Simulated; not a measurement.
# CsPbBr3 (Pm-3m): the gap under strain at three levels

Wanted: gap changes of CsPbBr3 (Pm-3m) under several strains (per length; ions relaxed at each).

Method: a semilocal functional, HSE06 and G0W0, plane waves, PAW.

This is a report of a sequence of runs, with most program output left out.

**1. The starting structure**

The structure is cubic, space group Pm-3m (No. 221). The conventional cell has a = 5.949 Å, b = 5.949 Å, c = 5.949 Å, α = 90.00°, β = 90.00°, γ = 90.00°. Nearest to Cs lie 12 Br at 4.21 Å. Pb has 6 Br at 2.97 Å nearest. Br has 2 Pb at 2.97 Å and 4 Cs at 4.21 Å nearest. Farther neighbours and most contacts between anions are not listed.

Structure file:

```cif
data_structure
_symmetry_space_group_name_H-M 'P 1'
_symmetry_Int_Tables_number 1
_cell_length_a 5.9486
_cell_length_b 5.9486
_cell_length_c 5.9486
_cell_angle_alpha 90.000
_cell_angle_beta 90.000
_cell_angle_gamma 90.000
_cell_volume 210.50
loop_
_atom_site_label
_atom_site_type_symbol
_atom_site_fract_x
_atom_site_fract_y
_atom_site_fract_z
_atom_site_occupancy
Cs1 Cs 0.00000 0.00000 0.00000 1
Pb2 Pb 0.50000 0.50000 0.50000 1
Br3 Br 0.50000 0.50000 0.00000 1
Br4 Br 0.50000 0.00000 0.50000 1
Br5 Br 0.00000 0.50000 0.50000 1
```

The start is the Materials Project's (PBE, PBE+U or r2SCAN) relaxed structure. Spin-orbit coupling is left out unless a step names it.

**2. Unstrained: relaxing the ions**

Gaps follow bond lengths, so the structure is brought to rest first.

This step: DFT, PBE, plane waves, PAW; PAW set soft_1.

File input.yaml:

```yaml
crystal:
  lattice:
    - [5.94863082, 0.0, 0.0]
    - [0.0, 5.94863082, 0.0]
    - [0.0, 0.0, 5.94863082]
  atoms:
    - { symbol: Cs, position: [0.0, 0.0, 0.0] }
    - { symbol: Pb, position: [0.5, 0.5, 0.5] }
    - { symbol: Br, position: [0.5, 0.5, 0.0] }
    - { symbol: Br, position: [0.5, 0.0, 0.5] }
    - { symbol: Br, position: [0.0, 0.5, 0.5] }
kpoints:
  mp_grid: { grid: [4, 4, 4] }
hamiltonian:
  xc: pbe
  pseudopotentials: { kind: paw, paw: { folder: soft_1 } }
scf:
  occupations: { method: fermi_dirac, width: 0.02 }
relax:
  f_tol: 0.01
```

The run is started by

```
$ dft run input.yaml --threads 3 --pin off --max-ram 92160MiB --backend cuda --events-out ev --progress --plain --runs-dir out --devices 1 --max-vram 13GiB
```

Elapsed: 3.5 s, on 1 × NVIDIA H100 80GB HBM3 (shared by 6 runs) with 3 threads of AMD EPYC 7R13 (Zen 3), shared host; peak memory 0.96 GiB.

The forces vanish from the start, and no atom moves.

**3. Unstrained: PBE**

input.yaml, the sections that differ from step 2:

```yaml
kpoints:
  mp_grid: { grid: [4, 4, 4] }
  band_path:
    path: [[0.0, 0.0, 0.0], [0.0, 0.5, 0.0], [0.5, 0.5, 0.0], [0.5, 0.5, 0.5]]
    npoints: 1
scf:
  occupations: { method: fermi_dirac, width: 0.02 }
  n_extra_bands: 5
output:
  eigenvalues: true
  forces: true
  stress: true
  write_density: true
  write_potential: true
  elf: true
  volumetric_format: npy
# crystal, hamiltonian: as in step 2
# relax: removed
```

Wall time 6 s (1 × NVIDIA H100 80GB HBM3 (shared by 6 runs) with 3 threads); peak memory 0.97 GiB; 4.7 s of CPU time.

Numbers from this step:

* pressure: 0.6200 GPa
* gap: 1.688 eV
* valence top at: R
* conduction bottom at: R
* least direct gap: 1.688 eV

The gap is direct, at (0.500, 0.500, 0.500).

**4. Unstrained: G0W0**

Now the one-shot GW correction: screening in the RPA, then the self-energy of the levels asked for. This step takes PAW set soft_1 files.

This step: G0W0 on PBE, plane waves, PAW; PAW set soft_1.

input.yaml, the sections that differ from step 3:

```yaml
kpoints:
  mp_grid: { grid: [4, 4, 4] }
scf:
  occupations: { method: fixed }
gw:
  n_empty_bands: 791
  ecut_chi: 140
  qp_bands: [v2, c2]
  qp_kpoints: band_edges
  screening: { model: contour_deformation }
# crystal, hamiltonian: as in step 3
# output: removed
```

It took 22 s on 1 × NVIDIA H100 80GB HBM3 (shared by 6 runs) with 3 threads; peak memory 2.9 GiB; 34 s of CPU time.

This step gave:

| Property | Result |
| --- | --- |
| bands summed | 813 |
| RPA ε∞ on this mesh (eigenvalues) | 5.208, 5.208, 5.208 |
| plane waves in the screening matrix | 751 |
| q-points in the mesh | 64 |
| G0W0 gap on the mesh | 2.798 eV |
| k of the valence top | -0.5, -0.5, -0.5 |
| k of the conduction bottom | -0.5, -0.5, -0.5 |
| starting gap on the mesh | 1.688 eV |
| Z at the valence top | 0.7706 |
| Z at the conduction bottom | 0.7911 |
| least direct G0W0 gap on the computed points | 2.798 eV |

The gap on the mesh goes from 1.69 eV to 2.80 eV, a correction of +1.11 eV. Between the two edge states, bare exchange in place of the xc potential would open the gap by 5.13 eV, and correlation takes back 4.02 eV.

**5. Unstrained: HSE06**

The screened hybrid is the usual rung above semilocal functionals: a quarter of exact exchange, cut off beyond a few ångström.

This step: DFT, HSE06, plane waves, PAW; PAW set soft_1.

File input.yaml:

```yaml
crystal:
  lattice:
    - [5.94863082, 0.0, 0.0]
    - [0.0, 5.94863082, 0.0]
    - [0.0, 0.0, 5.94863082]
  atoms:
    - { symbol: Cs, position: [0.0, 0.0, 0.0] }
    - { symbol: Pb, position: [0.5, 0.5, 0.5] }
    - { symbol: Br, position: [0.5, 0.5, 0.0] }
    - { symbol: Br, position: [0.5, 0.0, 0.5] }
    - { symbol: Br, position: [0.0, 0.5, 0.5] }
kpoints:
  mp_grid: { grid: [2, 2, 2] }
  band_path:
    path: [[0.0, 0.0, 0.0], [0.0, 0.5, 0.0], [0.5, 0.5, 0.0], [0.5, 0.5, 0.5]]
    npoints: 1
hamiltonian:
  xc: hse06
  pseudopotentials: { kind: paw, paw: { folder: soft_1 } }
scf:
  occupations: { method: fixed }
  n_extra_bands: 5
output:
  eigenvalues: true
```

It took 12 s on 1 × NVIDIA H100 80GB HBM3 (shared by 6 runs) with 3 threads; peak memory 1.1 GiB; 16 s of CPU time.

Numbers from this step:

```yaml
gap: 2.369 eV
valence_top_at: R
conduction_bottom_at: R
least_direct_gap: 2.369 eV
exact_exchange_fraction: 0.25
```

The gap stands +0.68 eV against PBE.

**6. Hydrostatic +3.0 %: relaxing the ions**

This step: DFT, PBE, plane waves, PAW; PAW set soft_1.

The cell differs from the one that the last finished run ended in (a 5.949 → 6.127 Å, b 5.949 → 6.127 Å, c 5.949 → 6.127 Å).

File input.yaml:

```yaml
crystal:
  lattice:
    - [6.1270897446, 0.0, 0.0]
    - [0.0, 6.1270897446, 0.0]
    - [0.0, 0.0, 6.1270897446]
  atoms:
    - { symbol: Cs, position: [0.0, 0.0, 0.0] }
    - { symbol: Pb, position: [0.5, 0.5, 0.5] }
    - { symbol: Br, position: [0.5, 0.5, 0.0] }
    - { symbol: Br, position: [0.5, 0.0, 0.5] }
    - { symbol: Br, position: [0.0, 0.5, 0.5] }
kpoints:
  mp_grid: { grid: [4, 4, 4] }
hamiltonian:
  xc: pbe
  pseudopotentials: { kind: paw, paw: { folder: soft_1 } }
scf:
  occupations: { method: fermi_dirac, width: 0.02 }
relax:
  f_tol: 0.01
```

It took 6 s on 1 × NVIDIA H100 80GB HBM3 (shared by 6 runs) with 3 threads; peak memory 0.94 GiB; 3 s of CPU time.

The forces vanish from the start, and no atom moves.

**7. Hydrostatic +3.0 %: PBE**

Edit input.yaml of step 6 so:

```diff
@@ -13,2 +13,5 @@
   mp_grid: { grid: [4, 4, 4] }
+  band_path:
+    path: [[0.0, 0.0, 0.0], [0.0, 0.5, 0.0], [0.5, 0.5, 0.0], [0.5, 0.5, 0.5]]
+    npoints: 1
 hamiltonian:
@@ -18,3 +21,6 @@
   occupations: { method: fermi_dirac, width: 0.02 }
-relax:
-  f_tol: 0.01
+  n_extra_bands: 5
+output:
+  eigenvalues: true
+  forces: true
+  stress: true
```

It took 6.4 s on 1 × NVIDIA H100 80GB HBM3 (shared by 6 runs) with 3 threads; peak memory 0.94 GiB.

Numbers from this step:

| Quantity | Value |
| --- | --- |
| pressure | -0.9342 GPa |
| gap | 1.969 eV |
| valence top at | R |
| conduction bottom at | R |
| least direct gap | 1.969 eV |

The gap is direct, at (0.500, 0.500, 0.500).

**8. Hydrostatic +3.0 %: G0W0**

This step: G0W0 on PBE, plane waves, PAW; PAW set soft_1.

input.yaml, the sections that differ from step 7:

```yaml
kpoints:
  mp_grid: { grid: [4, 4, 4] }
scf:
  occupations: { method: fixed }
gw:
  n_empty_bands: 791
  ecut_chi: 140
  qp_bands: [v2, c2]
  qp_kpoints: band_edges
  screening: { model: contour_deformation }
# crystal, hamiltonian: as in step 7
# output: removed
```

Run time: 32 s. Hardware: 1 × NVIDIA H100 80GB HBM3 (shared by 6 runs) with 3 threads; peak memory 3 GiB; 56 s of CPU time.

Numbers from this step:

```
bands summed                                 : 813
RPA ε∞ on this mesh (eigenvalues)            : 4.506, 4.506, 4.506
plane waves in the screening matrix          : 847
G0W0 gap on the mesh                         : 3.175 eV
k of the valence top                         : -0.5, -0.5, -0.5
k of the conduction bottom                   : -0.5, -0.5, -0.5
starting gap on the mesh                     : 1.969 eV
least direct G0W0 gap on the computed points : 3.175 eV
```

The gap on the mesh goes from 1.97 eV to 3.17 eV, a correction of +1.21 eV. Between the two edge states, bare exchange in place of the xc potential would open the gap by 5.40 eV, and correlation takes back 4.19 eV.

**9. Hydrostatic +3.0 %: HSE06**

This step: DFT, HSE06, plane waves, PAW; PAW set soft_1.

Edit input.yaml of step 8 so:

```diff
@@ -12,5 +12,8 @@
 kpoints:
-  mp_grid: { grid: [4, 4, 4] }
+  mp_grid: { grid: [2, 2, 2] }
+  band_path:
+    path: [[0.0, 0.0, 0.0], [0.0, 0.5, 0.0], [0.5, 0.5, 0.0], [0.5, 0.5, 0.5]]
+    npoints: 1
 hamiltonian:
-  xc: pbe
+  xc: hse06
   pseudopotentials: { kind: paw, paw: { folder: soft_1 } }
@@ -18,7 +21,4 @@
   occupations: { method: fixed }
-gw:
-  n_empty_bands: 791
-  ecut_chi: 140
-  qp_bands: [v2, c2]
-  qp_kpoints: band_edges
-  screening: { model: contour_deformation }
+  n_extra_bands: 5
+output:
+  eigenvalues: true
```

It took 16 s on 1 × NVIDIA H100 80GB HBM3 (shared by 6 runs) with 3 threads; peak memory 1.1 GiB; 20 s of CPU time.

Numbers from this step:

```yaml
gap: 2.671 eV
valence_top_at: R
conduction_bottom_at: R
least_direct_gap: 2.671 eV
```

The gap stands +0.70 eV against PBE.

**10. Hydrostatic +4.0 %: relaxing the ions**

This step: DFT, PBE, plane waves, PAW; PAW set soft_1.

The cell differs from the one that the last finished run ended in (a 6.127 → 6.187 Å, b 6.127 → 6.187 Å, c 6.127 → 6.187 Å).

File input.yaml:

```yaml
crystal:
  lattice:
    - [6.1865760528, 0.0, 0.0]
    - [0.0, 6.1865760528, 0.0]
    - [0.0, 0.0, 6.1865760528]
  atoms:
    - { symbol: Cs, position: [0.0, 0.0, 0.0] }
    - { symbol: Pb, position: [0.5, 0.5, 0.5] }
    - { symbol: Br, position: [0.5, 0.5, 0.0] }
    - { symbol: Br, position: [0.5, 0.0, 0.5] }
    - { symbol: Br, position: [0.0, 0.5, 0.5] }
kpoints:
  mp_grid: { grid: [4, 4, 4] }
hamiltonian:
  xc: pbe
  pseudopotentials: { kind: paw, paw: { folder: soft_1 } }
scf:
  occupations: { method: fermi_dirac, width: 0.02 }
relax:
  f_tol: 0.01
```

The job ended after 6.8 s (1 × NVIDIA H100 80GB HBM3 (shared by 6 runs) with 3 threads; peak memory 0.95 GiB; 5 s of CPU time).

The forces vanish from the start, and no atom moves.

**11. Hydrostatic +4.0 %: PBE**

Edit input.yaml of step 10 so:

```diff
@@ -13,2 +13,5 @@
   mp_grid: { grid: [4, 4, 4] }
+  band_path:
+    path: [[0.0, 0.0, 0.0], [0.0, 0.5, 0.0], [0.5, 0.5, 0.0], [0.5, 0.5, 0.5]]
+    npoints: 1
 hamiltonian:
@@ -18,3 +21,6 @@
   occupations: { method: fermi_dirac, width: 0.02 }
-relax:
-  f_tol: 0.01
+  n_extra_bands: 5
+output:
+  eigenvalues: true
+  forces: true
+  stress: true
```

It took 5.1 s on 1 × NVIDIA H100 80GB HBM3 (shared by 6 runs) with 3 threads; peak memory 0.95 GiB.

Numbers from this step:

```yaml
pressure: -1.310 GPa
gap: 2.041 eV
valence_top_at: R
conduction_bottom_at: R
least_direct_gap: 2.041 eV
```

The gap is direct, at (0.500, 0.500, 0.500).

**12. Hydrostatic +4.0 %: G0W0**

This step: G0W0 on PBE, plane waves, PAW; PAW set soft_1.

input.yaml, the sections that differ from step 11:

```yaml
kpoints:
  mp_grid: { grid: [4, 4, 4] }
scf:
  occupations: { method: fixed }
gw:
  n_empty_bands: 791
  ecut_chi: 140
  qp_bands: [v2, c2]
  qp_kpoints: band_edges
  screening: { model: contour_deformation }
# crystal, hamiltonian: as in step 11
# output: removed
```

Run time: 50 s. Hardware: 1 × NVIDIA H100 80GB HBM3 (shared by 6 runs) with 3 threads; peak memory 3.2 GiB; 83 s of CPU time.

Numbers from this step:

| Item | Value |
| --- | --- |
| bands summed | 813 |
| RPA ε∞ on this mesh (eigenvalues) | 4.345, 4.345, 4.345 |
| plane waves in the screening matrix | 895 |
| G0W0 gap on the mesh | 3.272 eV |
| k of the valence top | -0.5, -0.5, -0.5 |
| k of the conduction bottom | -0.5, -0.5, -0.5 |
| starting gap on the mesh | 2.041 eV |
| least direct G0W0 gap on the computed points | 3.272 eV |

The gap on the mesh goes from 2.04 eV to 3.27 eV, a correction of +1.23 eV. Between the two edge states, bare exchange in place of the xc potential would open the gap by 5.48 eV, and correlation takes back 4.25 eV.

**13. Hydrostatic +4.0 %: HSE06**

This step: DFT, HSE06, plane waves, PAW; PAW set soft_1.

File input.yaml:

```yaml
crystal:
  lattice:
    - [6.1865760528, 0.0, 0.0]
    - [0.0, 6.1865760528, 0.0]
    - [0.0, 0.0, 6.1865760528]
  atoms:
    - { symbol: Cs, position: [0.0, 0.0, 0.0] }
    - { symbol: Pb, position: [0.5, 0.5, 0.5] }
    - { symbol: Br, position: [0.5, 0.5, 0.0] }
    - { symbol: Br, position: [0.5, 0.0, 0.5] }
    - { symbol: Br, position: [0.0, 0.5, 0.5] }
kpoints:
  mp_grid: { grid: [2, 2, 2] }
  band_path:
    path: [[0.0, 0.0, 0.0], [0.0, 0.5, 0.0], [0.5, 0.5, 0.0], [0.5, 0.5, 0.5]]
    npoints: 1
hamiltonian:
  xc: hse06
  pseudopotentials: { kind: paw, paw: { folder: soft_1 } }
scf:
  occupations: { method: fixed }
  n_extra_bands: 5
output:
  eigenvalues: true
  write_density: true
  write_potential: true
  elf: true
  volumetric_format: npy
```

The job ended after 16 s (1 × NVIDIA H100 80GB HBM3 (shared by 6 runs) with 3 threads; peak memory 1.1 GiB; 20 s of CPU time).

Numbers from this step:

* gap: 2.749 eV
* valence top at: R
* conduction bottom at: R
* least direct gap: 2.749 eV

The gap stands +0.71 eV against PBE.

**14. Uniaxial along z +2.0 %: relaxing the ions**

This step: DFT, PBE, plane waves, PAW; PAW set soft_1.

The cell differs from the one that the last finished run ended in (a 6.187 → 5.949 Å, b 6.187 → 5.949 Å, c 6.187 → 6.068 Å).

File input.yaml:

```yaml
crystal:
  lattice:
    - [5.94863082, 0.0, 0.0]
    - [0.0, 5.94863082, 0.0]
    - [0.0, 0.0, 6.0676034364]
  atoms:
    - { symbol: Cs, position: [0.0, 0.0, 0.0] }
    - { symbol: Pb, position: [0.5, 0.5, 0.5] }
    - { symbol: Br, position: [0.5, 0.5, 0.0] }
    - { symbol: Br, position: [0.5, 0.0, 0.5] }
    - { symbol: Br, position: [0.0, 0.5, 0.5] }
kpoints:
  mp_grid: { grid: [4, 4, 4] }
hamiltonian:
  xc: pbe
  pseudopotentials: { kind: paw, paw: { folder: soft_1 } }
scf:
  occupations: { method: fermi_dirac, width: 0.02 }
relax:
  f_tol: 0.01
output:
  write_density: true
  write_potential: true
  elf: true
  volumetric_format: npy
```

Wall time 7.4 s (1 × NVIDIA H100 80GB HBM3 (shared by 6 runs) with 3 threads); peak memory 0.98 GiB.

The forces vanish from the start, and no atom moves.

**15. Uniaxial along z +2.0 %: PBE**

input.yaml, the sections that differ from step 14:

```yaml
kpoints:
  mp_grid: { grid: [4, 4, 4] }
  band_path:
    path: [[0.0, 0.0, 0.0], [0.0, 0.5, 0.0], [0.5, 0.5, 0.0], [0.5, 0.5, 0.5]]
    npoints: 1
scf:
  occupations: { method: fermi_dirac, width: 0.02 }
  n_extra_bands: 5
output:
  eigenvalues: true
  forces: true
  stress: true
# crystal, hamiltonian: as in step 14
# relax: removed
```

Run time: 6.8 s. Hardware: 1 × NVIDIA H100 80GB HBM3 (shared by 6 runs) with 3 threads; peak memory 0.94 GiB.

This step gave:

```yaml
pressure: 0.2314 GPa
gap: 1.675 eV
valence_top_at: R
conduction_bottom_at: R
least_direct_gap: 1.675 eV
```

The gap is direct, at (0.500, 0.500, 0.500).

**16. Uniaxial along z +2.0 %: G0W0**

This step: G0W0 on PBE, plane waves, PAW; PAW set soft_1.

input.yaml, the sections that differ from step 15:

```yaml
kpoints:
  mp_grid: { grid: [4, 4, 4] }
scf:
  occupations: { method: fixed }
gw:
  n_empty_bands: 791
  ecut_chi: 140
  qp_bands: [v2, c2]
  qp_kpoints: band_edges
  screening: { model: contour_deformation }
# crystal, hamiltonian: as in step 15
# output: removed
```

The job ended after 63 s (1 × NVIDIA H100 80GB HBM3 (shared by 6 runs) with 3 threads; peak memory 4.3 GiB).

Numbers from this step:

- bands summed: 813
- RPA ε∞ on this mesh (eigenvalues): 4.863, 5.102, 5.102
- plane waves in the screening matrix: 791
- G0W0 gap on the mesh: 2.799 eV
- k of the valence top: -0.5, -0.5, -0.5
- k of the conduction bottom: -0.5, -0.5, -0.5
- starting gap on the mesh: 1.675 eV
- least direct G0W0 gap on the computed points: 2.799 eV

The gap on the mesh goes from 1.67 eV to 2.80 eV, a correction of +1.12 eV. Between the two edge states, bare exchange in place of the xc potential would open the gap by 5.17 eV, and correlation takes back 4.05 eV.

**17. Uniaxial along z +2.0 %: HSE06**

This step: DFT, HSE06, plane waves, PAW; PAW set soft_1.

Edit input.yaml of step 16 so:

```diff
@@ -12,5 +12,8 @@
 kpoints:
-  mp_grid: { grid: [4, 4, 4] }
+  mp_grid: { grid: [2, 2, 2] }
+  band_path:
+    path: [[0.0, 0.0, 0.0], [0.0, 0.5, 0.0], [0.5, 0.5, 0.0], [0.5, 0.5, 0.5]]
+    npoints: 1
 hamiltonian:
-  xc: pbe
+  xc: hse06
   pseudopotentials: { kind: paw, paw: { folder: soft_1 } }
@@ -18,7 +21,4 @@
   occupations: { method: fixed }
-gw:
-  n_empty_bands: 791
-  ecut_chi: 140
-  qp_bands: [v2, c2]
-  qp_kpoints: band_edges
-  screening: { model: contour_deformation }
+  n_extra_bands: 5
+output:
+  eigenvalues: true
```

Wall time 16 s (1 × NVIDIA H100 80GB HBM3 (shared by 6 runs) with 3 threads); peak memory 1.1 GiB.

This step gave:

| Item | Value |
| --- | --- |
| gap | 2.355 eV |
| valence top at | R |
| conduction bottom at | R |
| least direct gap | 2.355 eV |

The gap stands +0.68 eV against PBE.

[end of part 1 of 2]

[Paths, hosts, dates, memory and timing lines, banners, echoed tables and standing remarks are left out of the program output.]

[Logs are printed without paths, hosts, clocks, repeated set-up lines and the standing remarks that a program may print on its own settings, such as how far it seeks lower states.]

[Runs of the session that timed out or met a known fault of the program may be left out.]

[Cells called generated may have been cut or substituted from an entry of the Crystallography Open Database or the Materials Project.]

[Hosts, paths, dates, database ids (printed as entryN), source tags and the programs' standing remarks are cut or masked in the printed files.]
